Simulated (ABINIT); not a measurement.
Planning a run of ABINIT 10.8.3 on Mg2Si (Fm-3m). The input:

```
acell 3*1.0 Angstrom
rprim 
  -0.000000000000 3.175000000000 3.175000000000
  3.175000000000 -0.000000000000 3.175000000000
  3.175000000000 3.175000000000 -0.000000000000
ntypat 2
znucl 12 14
natom 3
typat 1 1 2
xred 
  0.250000000000 0.250000000000 0.250000000000
  0.750000000000 0.750000000000 0.750000000000
  0.000000000000 0.000000000000 0.000000000000
pp_dirpath "pseudos"
pseudos "Mg.upf, Si.upf"
ecut 38
ngkpt 4 4 4
nshiftk 1
shiftk 0 0 0
kptopt 1
chksymbreak 0
istwfk *1
occopt 1
irdwfk 1
optdriver 3
nband 813
ecuteps 14.35
inclvkb 2
awtr 1
symchi 1
indata_prefix "in"
outdata_prefix "out"
tmpdata_prefix "tmp"
```

```sh
OMP_NUM_THREADS=1 mpirun -n 4 abinit run.abi > log
```

Question: How long will it take on 4 MPI ranks of Arm Neoverse V1, shared host, and how much memory?

It took 33 min; on shared hardware allow 16 min to 66 min. Peak host memory was 8.1 GiB.

[Paths, hosts, dates, memory and timing lines, banners, echoed tables and standing remarks are left out of the program output.]

[Logs are printed without paths, hosts, clocks, repeated set-up lines and the standing remarks that a program may print on its own settings, such as how far it seeks lower states.]

[Runs of the session that timed out or met a known fault of the program may be left out.]

[Hosts, paths, dates, database ids (printed as entryN), source tags and the programs' standing remarks are cut or masked in the printed files.]

[G0W0 gaps are taken among the corrected bands and points alone; a level outside them can change the order at an edge.]

[Where the unnamed code stands beside ABINIT at settings called matched, ABINIT's density can come from a denser mesh and the files from another edition; pairs whose starting gaps differed by over 0.03 eV were left out, so agreement reads better than it is.]
